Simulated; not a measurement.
In doubt: one-shot GW on d or f shells is unsure, so the values of those runs are not to be relied on.

CuI (Marshite), computed twice by G0W0.

The database entry behind the starting cell differs from later determinations by our own check (about 0.15 % long (mineral sample)), so it need not match the best structure at ambient conditions.

It takes space group F-43m (No. 216, cubic). Conventional cell: a = 6.063 Å, b = 6.063 Å, c = 6.063 Å, α = 90.00°, β = 90.00°, γ = 90.00°. Nearest to Cu lie 4 I at 2.63 Å. Nearest to I lie 4 Cu at 2.63 Å. Farther neighbours and most contacts between anions are not listed.

```xyz
2
Lattice="0.0000 3.0315 3.0315 3.0315 0.0000 3.0315 3.0315 3.0315 0.0000" Properties=species:S:1:pos:R:3 pbc="T T T"
Cu    1.5157    1.5157    1.5157
I     0.0000    0.0000    0.0000
```

The cell and positions come from the Crystallography Open Database and are kept as given unless a step says otherwise. Spin-orbit coupling is left out unless a run names it. PAW set soft_2, made with PBE.

The first (start PBE, 4×4×4 mesh, 357 empty bands, screening to 200 eV; 1 × NVIDIA H100 80GB HBM3 (shared by 6 runs) with 3 threads of AMD EPYC 7R13 (Zen 3), shared host) gave, on its mesh: starting gap 1.12 eV, G0W0 gap 1.87 eV, RPA ε∞ (mean) 9.40, 9 s.

Q: The second changes empty bands from 357 to 58 and screening cutoff (eV) from 200.0 to 60. What does it give?

It gave: starting gap 1.12 eV, G0W0 gap 2.31 eV, RPA ε∞ (mean) 9.43, 5.2 s. The G0W0 gap moves by +0.44 eV, +0.00 eV from the start and +0.44 eV from the correction. Σc changes by −0.01 eV at the valence top and +0.43 eV at the conduction bottom, and Σx − Vxc between them by +0.00 eV.

Limits: not at the basis limit; d shell near the gap, gap tends to lie low; no spin-orbit coupling.

[Paths, hosts, dates, memory and timing lines, banners, echoed tables and standing remarks are left out of the program output.]

[Logs are printed without paths, hosts, clocks, repeated set-up lines and the standing remarks that a program may print on its own settings, such as how far it seeks lower states.]

[Runs of the session that timed out or met a known fault of the program may be left out.]

[Cells called generated may have been cut or substituted from an entry of the Crystallography Open Database or the Materials Project.]

[Hosts, paths, dates, database ids (printed as entryN), source tags and the programs' standing remarks are cut or masked in the printed files.]
